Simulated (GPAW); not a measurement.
## BaF2 (Fm-3m): refractive index against wavelength

The refractive index of BaF2 (Fm-3m) below the direct gap (6.87 eV on the mesh) is read from one computed spectrum, n = √(Re ε).

Cell: a, b, c = 4.384, 4.384, 4.384 Å (primitive vectors), 3 atoms.

Method: GPAW 26.7.0, PBE, RPA, k-mesh 9×9×9, local fields up to 70 eV, Lorentzian half width 0.12 eV.

Launch of the response step: `OMP_NUM_THREADS=1 python df.py`. The run took 1.7 min, its band step included, on 1 thread of Arm Neoverse V1, with other jobs on the host.

| wavelength (nm) | photon energy E (eV) | n |
| --- | --- | --- |
| 633 | 1.959 | 1.5112 |
| 532 | 2.331 | 1.5160 |
| 450 | 2.755 | ? |
| 405 | 3.061 | 1.5285 |
| 365 | 3.397 | 1.5358 |
| 308 | 4.025 | 1.5528 |
| 266 | 4.661 | 1.5753 |

In the single-oscillator model n² − 1 = E₀E_d/(E₀² − E²), so 1/(n² − 1) = E₀/E_d − E²/(E₀E_d) is linear in E².

Working, on the rows shown:

| x = E² (eV²) | y = 1/(n² − 1) |
| --- | --- |
| 3.83641 | 0.778983 |
| 5.43137 | 0.770264 |
| 9.37179 | 0.748328 |
| 11.5384 | 0.736008 |
| 16.2043 | 0.708623 |
| 21.7255 | 0.67496 |

Means: x̄ = 11.351, ȳ = 0.73619. Σ(x − x̄)(y − ȳ) = -1.316, Σ(x − x̄)² = 226.6. Slope = -1.316 / 226.6 = -0.005808; intercept = ȳ − slope · x̄ = 0.80212. Turned back into n, the line misses the rows shown by at most 0.00068.

Q: What does the fit predict for the withheld row, and how well does it do?

A: At x = 7.5912 the line gives y = 0.75803, that is 1.5229. The run gave 1.5228, so the interpolation is off by 9.3e-05, 0.1 % of the range in the table.

Refitted with all rows, the slope is -0.00581 and the intercept 0.80217. These give E₀ = √(intercept/−slope) = 11.75 eV and E_d = E₀/intercept = 14.6 eV; E₀ is 1.7 times the direct gap. The electronic limit at long wavelengths, without lattice vibrations, is n = √(1 + 1/intercept) = 1.499. Excitons are left out; PBE gaps are as a rule too small. The values come from a sum over the points of one k-mesh and carry its error, which grows as the direct gap shrinks. This version of GPAW has incomplete matrix elements in the optical limit, which can lower ε − 1 by up to a tenth where first-row anions or d states rule. Spin-orbit coupling is left out.
